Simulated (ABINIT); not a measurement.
## Converging GW for GaP (F-43m) in ABINIT

Aim: raise bands and screening cutoff together for GaP (F-43m) and follow gap and time.

Program: ABINIT 10.8.3. Level of theory: LDA and many-body steps on it, plane waves. Results are calculated unless marked as measured.

Most raw output is cut from this account.

## 1. Set-up

It takes space group F-43m (No. 216, cubic). Conventional cell: a = 5.450 Å, b = 5.450 Å, c = 5.450 Å, α = 90.00°, β = 90.00°, γ = 90.00°. Ga has 4 P at 2.36 Å nearest. Nearest to P lie 4 Ga at 2.36 Å. Farther neighbours are not listed.

The cell and positions come from the Crystallography Open Database and are kept as given unless a step says otherwise.

## 2. Empty states on the mesh, 4×4×4 mesh, 1048 bands

This step: ABINIT 10.8.3; DFT, LDA, plane waves, norm-conserving pseudopotentials.

The sums over transitions need many empty states on a uniform mesh; this step solves for them.

run.abi

```
acell 3*1.0 Angstrom
rprim 
  0.000000000000 2.725250000000 2.725250000000
  2.725250000000 0.000000000000 2.725250000000
  2.725250000000 2.725250000000 0.000000000000
ntypat 2
znucl 31 15
natom 2
typat 1 2
xred 
  0.000000000000 0.000000000000 0.000000000000
  0.250000000000 0.250000000000 0.250000000000
pp_dirpath "pseudos"
pseudos "Ga.upf, P.upf"
ecut 45
ngkpt 4 4 4
nshiftk 1
shiftk 0 0 0
kptopt 1
chksymbreak 0
irdden 1
istwfk *1
nband 1048
prtvol 0
optdriver 6
gwr_task "HDIAGO"
paral_kgb 0
occopt 1
indata_prefix "in"
outdata_prefix "out"
tmpdata_prefix "tmp"
```

The run is started by

```
$ OMP_NUM_THREADS=1 mpirun -n 4 abinit run.abi > log
```

The job ended after 1.8 min (4 MPI ranks of Arm Neoverse V1, shared host; peak memory 3.8 GiB).

Numbers from this step:

```
gap                                                           : 1.490 eV
k of the valence top                                          : 0, 0, 0
k of the conduction bottom                                    : 0.5, 0, 0
least direct gap                                              : 1.590 eV
k points computed                                             : 8
lowest point of the top converged band, above the valence top : 485.0819 eV
```

On this mesh the gap is 1.490 eV.

The density comes from a self-consistent run that is not shown.

## 3. Screening, 4×4×4 mesh, 141 bands, screening to 149.7 eV

The RPA dielectric matrix is built and inverted for each q.

This step: RPA screening on LDA, plane waves, norm-conserving pseudopotentials.

Changes to run.abi since step 2:

```diff
@@ -20,10 +20,11 @@
 chksymbreak 0
-irdden 1
 istwfk *1
-nband 1048
-prtvol 0
-optdriver 6
-gwr_task "HDIAGO"
-paral_kgb 0
 occopt 1
+irdwfk 1
+optdriver 3
+nband 141
+ecuteps 5.5
+inclvkb 2
+awtr 1
+symchi 1
 indata_prefix "in"
```

Run time: 41 s. Hardware: 4 MPI ranks; peak memory 1 GiB.

Numbers from this step:

| Quantity | Value |
| --- | --- |
| ε∞ with local fields, on this mesh, along the program's q direction | 21.19 |
| the same without local fields | 22.95 |
| plasma frequency | 29.76 eV |
| plane waves in the screening matrix | 169 |

Local fields lower ε∞ by 8 %. On a Γ-centred mesh this coarse the value itself is usually too large, while a short band sum pulls it down.

## 4. 141 bands, 149.7 eV

The self-energy is evaluated for the states that the input lists, and the levels follow from it, in one-shot runs by the linearised quasiparticle equation.

This step: G0W0 on LDA, plane waves, norm-conserving pseudopotentials.

Changes to run.abi since step 3:

```diff
@@ -23,8 +23,19 @@
 irdwfk 1
-optdriver 3
+optdriver 4
 nband 141
+gwcalctyp 0
+ecutsigx 45
+symsigma 1
+nkptgw 3
+kptgw 
+  0.0000000000 0.0000000000 0.0000000000
+  0.5000000000 0.0000000000 0.0000000000
+  0.5000000000 0.5000000000 0.0000000000
+bdgw 
+  11 17
+  12 16
+  12 15
 ecuteps 5.5
-inclvkb 2
-awtr 1
-symchi 1
+irdscr 1
+ppmodel 1
 indata_prefix "in"
```

Wall time 14 s (4 MPI ranks); peak memory 0.94 GiB; 56 s of CPU time.

This step gave:

- G0W0 gap on the points computed: 2.333 eV
- starting gap on the mesh: 1.490 eV
- k of the valence top: 0, 0, 0
- k of the conduction bottom: 0.5, 0.5, 0
- Z at the valence top: 0.782
- Z at the conduction bottom: 0.807
- least direct G0W0 gap on the computed points: 2.662 eV

The gap on the mesh goes from 1.49 eV to 2.33 eV, a correction of +0.84 eV.

## 5. Screening, 4×4×4 mesh, 216 bands, screening to 203.5 eV

This step: RPA screening on LDA, plane waves, norm-conserving pseudopotentials.

Changes to run.abi since step 4:

```diff
@@ -23,19 +23,8 @@
 irdwfk 1
-optdriver 4
-nband 141
-gwcalctyp 0
-ecutsigx 45
-symsigma 1
-nkptgw 3
-kptgw 
-  0.0000000000 0.0000000000 0.0000000000
-  0.5000000000 0.0000000000 0.0000000000
-  0.5000000000 0.5000000000 0.0000000000
-bdgw 
-  11 17
-  12 16
-  12 15
-ecuteps 5.5
-irdscr 1
-ppmodel 1
+optdriver 3
+nband 216
+ecuteps 7.48
+inclvkb 2
+awtr 1
+symchi 1
 indata_prefix "in"
```

It took 81 s on 4 MPI ranks; peak memory 1.5 GiB.

Numbers from this step:

- ε∞ with local fields, on this mesh, along the program's q direction: 21.21
- the same without local fields: 22.95
- plasma frequency: 29.76 eV
- plane waves in the screening matrix: 283

## 6. 216 bands, 203.5 eV

This step: G0W0 on LDA, plane waves, norm-conserving pseudopotentials.

Changes to run.abi since step 5:

```diff
@@ -23,8 +23,19 @@
 irdwfk 1
-optdriver 3
+optdriver 4
 nband 216
+gwcalctyp 0
+ecutsigx 45
+symsigma 1
+nkptgw 3
+kptgw 
+  0.0000000000 0.0000000000 0.0000000000
+  0.5000000000 0.0000000000 0.0000000000
+  0.5000000000 0.5000000000 0.0000000000
+bdgw 
+  11 17
+  12 16
+  12 15
 ecuteps 7.48
-inclvkb 2
-awtr 1
-symchi 1
+irdscr 1
+ppmodel 1
 indata_prefix "in"
```

Elapsed: 41 s, on 4 MPI ranks; peak memory 1.5 GiB; 2.7 min of CPU time.

This step gave:

* G0W0 gap on the points computed: 2.374 eV
* starting gap on the mesh: 1.490 eV
* k of the valence top: 0, 0, 0
* k of the conduction bottom: 0.5, 0.5, 0
* Z at the valence top: 0.782
* Z at the conduction bottom: 0.808
* least direct G0W0 gap on the computed points: 2.643 eV

Against G0W0 in ABINIT (4×4×4 mesh, 141 bands, screening to 149.7 eV, Godby-Needs plasmon pole), the gap moves by +0.041 eV.

## 7. Screening, 4×4×4 mesh, 323 bands, screening to 269.4 eV

This step: RPA screening on LDA, plane waves, norm-conserving pseudopotentials.

Changes to run.abi since step 6:

```diff
@@ -23,19 +23,8 @@
 irdwfk 1
-optdriver 4
-nband 216
-gwcalctyp 0
-ecutsigx 45
-symsigma 1
-nkptgw 3
-kptgw 
-  0.0000000000 0.0000000000 0.0000000000
-  0.5000000000 0.0000000000 0.0000000000
-  0.5000000000 0.5000000000 0.0000000000
-bdgw 
-  11 17
-  12 16
-  12 15
-ecuteps 7.48
-irdscr 1
-ppmodel 1
+optdriver 3
+nband 323
+ecuteps 9.9
+inclvkb 2
+awtr 1
+symchi 1
 indata_prefix "in"
```

Elapsed: 2.5 min, on 4 MPI ranks; peak memory 2 GiB; 10 min of CPU time.

This step gave:

```yaml
eps_infinity_with_local_fields_on_this_mesh_along_the_program_s_q_direction: 21.21
the_same_without_local_fields: 22.96
plasma_frequency: 29.76 eV
plane_waves_in_the_screening_matrix: 411
```

## 8. 323 bands, 269.4 eV

This step: G0W0 on LDA, plane waves, norm-conserving pseudopotentials.

Changes to run.abi since step 7:

```diff
@@ -23,8 +23,19 @@
 irdwfk 1
-optdriver 3
+optdriver 4
 nband 323
+gwcalctyp 0
+ecutsigx 45
+symsigma 1
+nkptgw 3
+kptgw 
+  0.0000000000 0.0000000000 0.0000000000
+  0.5000000000 0.0000000000 0.0000000000
+  0.5000000000 0.5000000000 0.0000000000
+bdgw 
+  11 17
+  12 16
+  12 15
 ecuteps 9.9
-inclvkb 2
-awtr 1
-symchi 1
+irdscr 1
+ppmodel 1
 indata_prefix "in"
```

The job ended after 1.9 min (4 MPI ranks; peak memory 2.1 GiB).

This step gave:

- G0W0 gap on the points computed: 2.396 eV
- starting gap on the mesh: 1.490 eV
- k of the valence top: 0, 0, 0
- k of the conduction bottom: 0.5, 0.5, 0
- least direct G0W0 gap on the computed points: 2.63 eV

Against G0W0 in ABINIT (4×4×4 mesh, 216 bands, screening to 203.5 eV, Godby-Needs plasmon pole), the gap moves by +0.022 eV.

## 9. Screening, 4×4×4 mesh, 490 bands, screening to 359.2 eV

This step: RPA screening on LDA, plane waves, norm-conserving pseudopotentials.

Changes to run.abi since step 8:

```diff
@@ -23,19 +23,8 @@
 irdwfk 1
-optdriver 4
-nband 323
-gwcalctyp 0
-ecutsigx 45
-symsigma 1
-nkptgw 3
-kptgw 
-  0.0000000000 0.0000000000 0.0000000000
-  0.5000000000 0.0000000000 0.0000000000
-  0.5000000000 0.5000000000 0.0000000000
-bdgw 
-  11 17
-  12 16
-  12 15
-ecuteps 9.9
-irdscr 1
-ppmodel 1
+optdriver 3
+nband 490
+ecuteps 13.2
+inclvkb 2
+awtr 1
+symchi 1
 indata_prefix "in"
```

It took 7.8 min on 4 MPI ranks; peak memory 3.8 GiB.

This step gave:

```
ε∞ with local fields, on this mesh, along the program's q direction : 21.21
the same without local fields                                       : 22.96
plasma frequency                                                    : 29.76 eV
plane waves in the screening matrix                                 : 609
```

## 10. 490 bands, 359.2 eV

This step: G0W0 on LDA, plane waves, norm-conserving pseudopotentials.

Changes to run.abi since step 9:

```diff
@@ -23,8 +23,19 @@
 irdwfk 1
-optdriver 3
+optdriver 4
 nband 490
+gwcalctyp 0
+ecutsigx 45
+symsigma 1
+nkptgw 3
+kptgw 
+  0.0000000000 0.0000000000 0.0000000000
+  0.5000000000 0.0000000000 0.0000000000
+  0.5000000000 0.5000000000 0.0000000000
+bdgw 
+  11 17
+  12 16
+  12 15
 ecuteps 13.2
-inclvkb 2
-awtr 1
-symchi 1
+irdscr 1
+ppmodel 1
 indata_prefix "in"
```

It took 6.1 min on 4 MPI ranks; peak memory 4.1 GiB; 24 min of CPU time.

This step gave:

| Quantity | Value |
| --- | --- |
| G0W0 gap on the points computed | 2.41 eV |
| starting gap on the mesh | 1.490 eV |
| k of the valence top | 0, 0, 0 |
| k of the conduction bottom | 0.5, 0.5, 0 |
| least direct G0W0 gap on the computed points | 2.62 eV |

Against G0W0 in ABINIT (4×4×4 mesh, 323 bands, screening to 269.4 eV, Godby-Needs plasmon pole), the gap moves by +0.014 eV.

## 11. Screening, 4×4×4 mesh, 720 bands, screening to 466.9 eV

This step: RPA screening on LDA, plane waves, norm-conserving pseudopotentials.

Changes to run.abi since step 10:

```diff
@@ -23,19 +23,8 @@
 irdwfk 1
-optdriver 4
-nband 490
-gwcalctyp 0
-ecutsigx 45
-symsigma 1
-nkptgw 3
-kptgw 
-  0.0000000000 0.0000000000 0.0000000000
-  0.5000000000 0.0000000000 0.0000000000
-  0.5000000000 0.5000000000 0.0000000000
-bdgw 
-  11 17
-  12 16
-  12 15
-ecuteps 13.2
-irdscr 1
-ppmodel 1
+optdriver 3
+nband 720
+ecuteps 17.16
+inclvkb 2
+awtr 1
+symchi 1
 indata_prefix "in"
```

Elapsed: 21 min, on 4 MPI ranks; peak memory 5.4 GiB; 82 min of CPU time.

Numbers from this step:

* ε∞ with local fields, on this mesh, along the program's q direction: 21.21
* the same without local fields: 22.96
* plasma frequency: 29.76 eV
* plane waves in the screening matrix: 941

## 12. 720 bands, 466.9 eV

This step: G0W0 on LDA, plane waves, norm-conserving pseudopotentials.

Changes to run.abi since step 11:

```diff
@@ -23,8 +23,19 @@
 irdwfk 1
-optdriver 3
+optdriver 4
 nband 720
+gwcalctyp 0
+ecutsigx 45
+symsigma 1
+nkptgw 3
+kptgw 
+  0.0000000000 0.0000000000 0.0000000000
+  0.5000000000 0.0000000000 0.0000000000
+  0.5000000000 0.5000000000 0.0000000000
+bdgw 
+  11 17
+  12 16
+  12 15
 ecuteps 17.16
-inclvkb 2
-awtr 1
-symchi 1
+irdscr 1
+ppmodel 1
 indata_prefix "in"
```

Wall time 21 min (4 MPI ranks); peak memory 6.6 GiB; 84 min of CPU time.

This step gave:

```yaml
g0w0_gap_on_the_points_computed: 2.419 eV
starting_gap_on_the_mesh: 1.490 eV
k_of_the_valence_top: 0, 0, 0
k_of_the_conduction_bottom: 0.5, 0.5, 0
least_direct_g0w0_gap_on_the_computed_points: 2.619 eV
```

Against G0W0 in ABINIT (4×4×4 mesh, 490 bands, screening to 359.2 eV, Godby-Needs plasmon pole), the gap moves by +0.009 eV.

## 13. The runs together

Times are wall times on 4 MPI ranks of Arm Neoverse V1, shared host, good to a factor of about two. A run's time includes the screening step that it read.

| run | mesh | bands | screening cutoff (eV) | DFT gap (eV) | gap on the mesh (eV) | direct (eV) | ε∞ used | time |
| --- | --- | --- | --- | --- | --- | --- | --- | --- |
| 141 bands, 149.7 eV | 4×4×4 | 141 | 149.7 | 1.490 | 2.333 | 2.662 | 21.19 | 55 s |
| 216 bands, 203.5 eV | 4×4×4 | 216 | 203.5 | 1.490 | 2.374 | 2.643 | 21.21 | 2 min |
| 323 bands, 269.4 eV | 4×4×4 | 323 | 269.4 | 1.490 | 2.396 | 2.630 | 21.21 | 4.4 min |
| 490 bands, 359.2 eV | 4×4×4 | 490 | 359.2 | 1.490 | 2.410 | 2.620 | 21.21 | 14 min |
| 720 bands, 466.9 eV | 4×4×4 | 720 | 466.9 | 1.490 | 2.419 | 2.619 | 21.21 | 41 min |

## 14. Summary of results

| Quantity | Value |
| --- | --- |
| 141 bands, 149.7 eV | 2.333 eV |
| 216 bands, 203.5 eV | 2.374 eV |
| 323 bands, 269.4 eV | 2.396 eV |
| 490 bands, 359.2 eV | 2.410 eV |
| 720 bands, 466.9 eV | 2.419 eV |
| known limits | not at the basis limit; no spin-orbit coupling; coarse k mesh |

**Reading.** From the first rung to the last the gap moves by +0.09 eV for 45 times the time. In the G0W0 runs levels were corrected at 3 k points alone, so a gap called «on the mesh» is the least over those, and an edge elsewhere would be missed. The 4×4×4 mesh is coarse for this cell, which bears on the long-range parts of exchange and screening. The many-body steps are scalar-relativistic: spin-orbit coupling is not in them.

[Paths, hosts, dates, memory and timing lines, banners, echoed tables and standing remarks are left out of the program output.]

[Logs are printed without paths, hosts, clocks, repeated set-up lines and the standing remarks that a program may print on its own settings, such as how far it seeks lower states.]

[Runs of the session that timed out or met a known fault of the program may be left out.]

[Hosts, paths, dates, database ids (printed as entryN), source tags and the programs' standing remarks are cut or masked in the printed files.]

[G0W0 gaps are taken among the corrected bands and points alone; a level outside them can change the order at an edge.]

[Where the unnamed code stands beside ABINIT at settings called matched, ABINIT's density can come from a denser mesh and the files from another edition; pairs whose starting gaps differed by over 0.03 eV were left out, so agreement reads better than it is.]
